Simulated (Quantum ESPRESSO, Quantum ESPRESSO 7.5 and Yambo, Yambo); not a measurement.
# Beyond one shot: AlP (F-43m)

How far does self-consistency move the gap of AlP (F-43m)?

Method: PBE and many-body steps on it, plane waves, in Quantum ESPRESSO 7.5 and Yambo 5.3.0.

Report form: the programs' logs are mostly left out.

### 1. Starting point

It takes space group F-43m (No. 216, cubic). Conventional cell: a = 5.473 Å, b = 5.473 Å, c = 5.473 Å, α = 90.00°, β = 90.00°, γ = 90.00°. Nearest to Al lie 4 P at 2.37 Å. P has 4 Al at 2.37 Å nearest. Farther neighbours are not listed.

The cell and positions are those that the Materials Project relaxed with its own functionals (PBE, PBE+U or r2SCAN), kept fixed.

### 2. Empty states on the mesh, 4×4×4 mesh, 174 bands

This step: Quantum ESPRESSO 7.5; DFT, PBE, plane waves, norm-conserving pseudopotentials.

The sums over transitions need many empty states on a uniform mesh; this step solves for them.

The input, pw.in:

```
&control
  calculation = 'nscf'
  prefix = 'x'
  outdir = 'o'
  pseudo_dir = 'pseudo'
/
&system
  ibrav = 0
  nat = 2
  ntyp = 2
  ecutwfc = 36.0
  nbnd = 174
  force_symmorphic = .true.
/
&electrons
  conv_thr = 1e-9
  electron_maxstep = 80
  diago_full_acc = .true.
  diago_thr_init = 5e-6
/
ATOMIC_SPECIES
  Al 26.982 Al.upf
  P 30.974 P.upf
CELL_PARAMETERS angstrom
  -0.0000000000 2.7364837130 2.7364837130
  2.7364837130 -0.0000000000 2.7364837130
  2.7364837130 2.7364837130 -0.0000000000
ATOMIC_POSITIONS crystal
  Al 0.0000000000 0.0000000000 0.0000000000
  P 0.7500000000 0.7500000000 0.7500000000
K_POINTS automatic
  4 4 4 0 0 0
```

On the command line:

```
> OMP_NUM_THREADS=1 mpirun -n 4 pw.x -nk 4 -in pw.in > pw.out
```

It took 4.7 s on 4 MPI ranks of Arm Neoverse V1, shared host; peak memory 0.24 GiB; 18 s of CPU time.

This step gave:

| Property | Result |
| --- | --- |
| gap | 1.588 eV |
| k of the valence top | 0, 0, 0 |
| k of the conduction bottom | 0, -0.5, -0.5 |
| least direct gap | 3.223 eV |
| k points computed | 8 |
| lowest point of the top converged band, above the valence top | 137.8456 eV |

On this mesh the gap is 1.588 eV.

The density comes from a self-consistent run that is not shown.

### 3. Conversion and set-up

This step: Yambo 5.3.0; conversion and set-up on PBE, plane waves, norm-conserving pseudopotentials.

The states are converted to the many-body program's format and the q mesh is built.

On the command line:

```
> (cd o/x.save; p2y > p2y.log; mv SAVE ../..); yambo > setup.log
```

### 4. G0W0

G0W0 replaces the xc potential by the self-energy, built once from these orbitals. Only a window of levels is corrected, while the sums run over the empty bands that the input names.

This step: G0W0 on PBE, plane waves, norm-conserving pseudopotentials.

The input, gw1.in:

```
HF_and_locXC
gw0
dyson
ppa
em1d
rim_cut
RandQpts= 1000000
RandGvec= 1 RL
EXXRLvcs= 36 Ry
VXCRLvcs= 144 Ry
Chimod= "HARTREE"
% BndsRnXp
 1 | 174 |
%
NGsBlkXp= 15.5 Ry
% LongDrXp
 1 | 1 | 1 |
%
% GbndRnge
 1 | 174 |
%
DysSolver= "n"
ExtendOut
PPAPntXp= 27.21138 eV
% QPkrange
 1 | 1 | 3 | 6 |
 7 | 7 | 3 | 6 |
%
```

On the command line:

```
> OMP_NUM_THREADS=1 mpirun -n 4 yambo -F gw1.in -J gw1 -C gw1 > gw1.log
```

Numbers from this step:

```
G0W0 gap on the points computed              : 2.427 eV
starting gap on the mesh                     : 1.588 eV
k of the valence top                         : 0, 0, 0
k of the conduction bottom                   : 0, -0.5, -0.5
least direct G0W0 gap on the computed points : 4.153 eV
Z at the valence top                         : 0.7735
Z at the conduction bottom                   : 0.8012
```

The gap on the mesh goes from 1.59 eV to 2.43 eV, a correction of +0.84 eV.

### 5. evGW0, cycle 1

This step: evGW0 on PBE, plane waves, norm-conserving pseudopotentials.

gw3.in, as its differences from gw1.in of step 4:

```diff
@@ -25,4 +25,4 @@
 % QPkrange
- 1 | 1 | 3 | 6 |
- 7 | 7 | 3 | 6 |
+ 1 | 8 | 1 | 8 |
 %
+GfnQPdb= "E < ./gw2/ndb.QP"
```

On the command line:

```
> OMP_NUM_THREADS=1 mpirun -n 4 yambo -F gw3.in -J gw3,gw1_W -C gw3 > gw3.log
```

Numbers from this step:

```
quasiparticle gap on the mesh                         : 2.516 eV
gap of the density functional on the mesh             : 1.588 eV
k of the valence top                                  : 0, 0, 0
k of the conduction bottom                            : 0, -0.5, -0.5
least direct quasiparticle gap on the computed points : 4.266 eV
Z at the valence top                                  : 0.7764
Z at the conduction bottom                            : 0.8122
```

Against G0W0 in Yambo (4×4×4 mesh, 174 bands, screening to 210.9 eV, Godby-Needs plasmon pole), the gap moves by +0.090 eV.

The program's own table gives 2.674 eV, which is too large where the input levels are shifted: this version takes Σc at the unshifted level E₀, yet steps from the shifted one. The value above is the Newton step from E₀, E₀ + Z(Σc + Σx − Vxc), rebuilt from the printed columns.

### 6. evGW0, cycle 2

The corrected levels of the last cycle go back in.

gw4.in, as its differences from gw3.in of step 5:

```diff
@@ -27,2 +27,2 @@
 %
-GfnQPdb= "E < ./gw2/ndb.QP"
+GfnQPdb= "E < ./gw3_fix/ndb.QP"
```

On the command line:

```
> OMP_NUM_THREADS=1 mpirun -n 4 yambo -F gw4.in -J gw4,gw1_W -C gw4 > gw4.log
```

Numbers from this step:

```yaml
quasiparticle_gap_on_the_mesh: 2.525 eV
gap_of_the_density_functional_on_the_mesh: 1.588 eV
k_of_the_valence_top: 0, 0, 0
k_of_the_conduction_bottom: 0, -0.5, -0.5
least_direct_quasiparticle_gap_on_the_computed_points: 4.280 eV
```

Against the cycle before, the gap moves by +0.009 eV.

The program's own table gives 2.698 eV, which is too large where the input levels are shifted: this version takes Σc at the unshifted level E₀, yet steps from the shifted one. The value above is the Newton step from E₀, E₀ + Z(Σc + Σx − Vxc), rebuilt from the printed columns.

### 7. evGW, cycle 1

This step: evGW on PBE, plane waves, norm-conserving pseudopotentials.

gw5.in, as its differences from gw4.in of step 6:

```diff
@@ -27,2 +27,3 @@
 %
-GfnQPdb= "E < ./gw3_fix/ndb.QP"
+GfnQPdb= "E < ./gw2/ndb.QP"
+XfnQPdb= "E < ./gw2/ndb.QP"
```

On the command line:

```
> OMP_NUM_THREADS=1 mpirun -n 4 yambo -F gw5.in -J gw5 -C gw5 > gw5.log
```

This step gave:

- quasiparticle gap on the mesh: 2.632 eV
- gap of the density functional on the mesh: 1.588 eV
- k of the valence top: 0, 0, 0
- k of the conduction bottom: 0, -0.5, -0.5
- least direct quasiparticle gap on the computed points: 4.399 eV

Against G0W0 in Yambo (4×4×4 mesh, 174 bands, screening to 210.9 eV, Godby-Needs plasmon pole), the gap moves by +0.205 eV.

The program's own table gives 2.779 eV, which is too large where the input levels are shifted: this version takes Σc at the unshifted level E₀, yet steps from the shifted one. The value above is the Newton step from E₀, E₀ + Z(Σc + Σx − Vxc), rebuilt from the printed columns.

### 8. evGW, cycle 2

gw6.in, as its differences from gw5.in of step 7:

```diff
@@ -27,3 +27,3 @@
 %
-GfnQPdb= "E < ./gw2/ndb.QP"
-XfnQPdb= "E < ./gw2/ndb.QP"
+GfnQPdb= "E < ./gw5_fix/ndb.QP"
+XfnQPdb= "E < ./gw5_fix/ndb.QP"
```

On the command line:

```
> OMP_NUM_THREADS=1 mpirun -n 4 yambo -F gw6.in -J gw6 -C gw6 > gw6.log
```

Numbers from this step:

```yaml
quasiparticle_gap_on_the_mesh: 2.683 eV
gap_of_the_density_functional_on_the_mesh: 1.588 eV
k_of_the_valence_top: 0, 0, 0
k_of_the_conduction_bottom: 0, -0.5, -0.5
least_direct_quasiparticle_gap_on_the_computed_points: 4.469 eV
```

Against the cycle before, the gap moves by +0.051 eV.

The program's own table gives 2.860 eV, which is too large where the input levels are shifted: this version takes Σc at the unshifted level E₀, yet steps from the shifted one. The value above is the Newton step from E₀, E₀ + Z(Σc + Σx − Vxc), rebuilt from the printed columns.

### 9. evGW, cycle 3

gw7.in, as its differences from gw6.in of step 8:

```diff
@@ -27,3 +27,3 @@
 %
-GfnQPdb= "E < ./gw5_fix/ndb.QP"
-XfnQPdb= "E < ./gw5_fix/ndb.QP"
+GfnQPdb= "E < ./gw6_fix/ndb.QP"
+XfnQPdb= "E < ./gw6_fix/ndb.QP"
```

On the command line:

```
> OMP_NUM_THREADS=1 mpirun -n 4 yambo -F gw7.in -J gw7 -C gw7 > gw7.log
```

Numbers from this step:

- quasiparticle gap on the mesh: 2.700 eV
- gap of the density functional on the mesh: 1.588 eV
- k of the valence top: 0, 0, 0
- k of the conduction bottom: 0, -0.5, -0.5
- least direct quasiparticle gap on the computed points: 4.489 eV

Against the cycle before, the gap moves by +0.016 eV.

The program's own table gives 2.884 eV, which is too large where the input levels are shifted: this version takes Σc at the unshifted level E₀, yet steps from the shifted one. The value above is the Newton step from E₀, E₀ + Z(Σc + Σx − Vxc), rebuilt from the printed columns.

### 10. evGW, cycle 4

gw8.in, as its differences from gw7.in of step 9:

```diff
@@ -27,3 +27,3 @@
 %
-GfnQPdb= "E < ./gw6_fix/ndb.QP"
-XfnQPdb= "E < ./gw6_fix/ndb.QP"
+GfnQPdb= "E < ./gw7_fix/ndb.QP"
+XfnQPdb= "E < ./gw7_fix/ndb.QP"
```

On the command line:

```
> OMP_NUM_THREADS=1 mpirun -n 4 yambo -F gw8.in -J gw8 -C gw8 > gw8.log
```

Numbers from this step:

```
quasiparticle gap on the mesh                         : 2.705 eV
gap of the density functional on the mesh             : 1.588 eV
k of the valence top                                  : 0, 0, 0
k of the conduction bottom                            : 0, -0.5, -0.5
least direct quasiparticle gap on the computed points : 4.496 eV
```

Against the cycle before, the gap moves by +0.005 eV.

The program's own table gives 2.891 eV, which is too large where the input levels are shifted: this version takes Σc at the unshifted level E₀, yet steps from the shifted one. The value above is the Newton step from E₀, E₀ + Z(Σc + Σx − Vxc), rebuilt from the printed columns.

### 11. Side by side

| run | mesh | bands | screening cutoff (eV) | DFT gap (eV) | gap on the mesh (eV) | direct (eV) |
| --- | --- | --- | --- | --- | --- | --- |
| G0W0 | 4×4×4 | 174 | 210.9 | 1.588 | 2.427 | 4.153 |
| evGW0, cycle 1 | 4×4×4 | 174 | 210.9 | 1.588 | 2.516 | 4.266 |
| evGW0, cycle 2 | 4×4×4 | 174 | 210.9 | 1.588 | 2.525 | 4.280 |
| evGW, cycle 1 | 4×4×4 | 174 | 210.9 | 1.588 | 2.632 | 4.399 |
| evGW, cycle 2 | 4×4×4 | 174 | 210.9 | 1.588 | 2.683 | 4.469 |
| evGW, cycle 3 | 4×4×4 | 174 | 210.9 | 1.588 | 2.700 | 4.489 |
| evGW, cycle 4 | 4×4×4 | 174 | 210.9 | 1.588 | 2.705 | 4.496 |

### 12. What came out

| Quantity | Value |
| --- | --- |
| G0W0 | 2.427 eV |
| evGW0, cycle 1 | 2.516 eV |
| evGW0, cycle 2 | 2.525 eV |
| evGW, cycle 1 | 2.632 eV |
| evGW, cycle 2 | 2.683 eV |
| evGW, cycle 3 | 2.700 eV |
| evGW, cycle 4 | 2.705 eV |
| known limits | not at the basis limit; coarse k mesh |

What this shows: evGW0 ends at 2.53 eV, +0.10 eV from G0W0, after 2 cycles; the last moved the gap by 0.009 eV. evGW ends at 2.70 eV, +0.28 eV from G0W0, after 4 cycles; the last moved the gap by 0.005 eV. Bands and cutoff are finite, so the gap is not at the basis limit. The miss can reach some tenths of an eV and take either sign; the mesh is an error of its own. The 4×4×4 mesh is coarse for this cell, which bears on the long-range parts of exchange and screening.

[Paths, hosts, dates, memory and timing lines, banners, echoed tables and standing remarks are left out of the program output.]

[Logs are printed without paths, hosts, clocks, repeated set-up lines and the standing remarks that a program may print on its own settings, such as how far it seeks lower states.]

[Runs of the session that timed out or met a known fault of the program may be left out.]

[Hosts, paths, dates, database ids (printed as entryN), source tags and the programs' standing remarks are cut or masked in the printed files.]
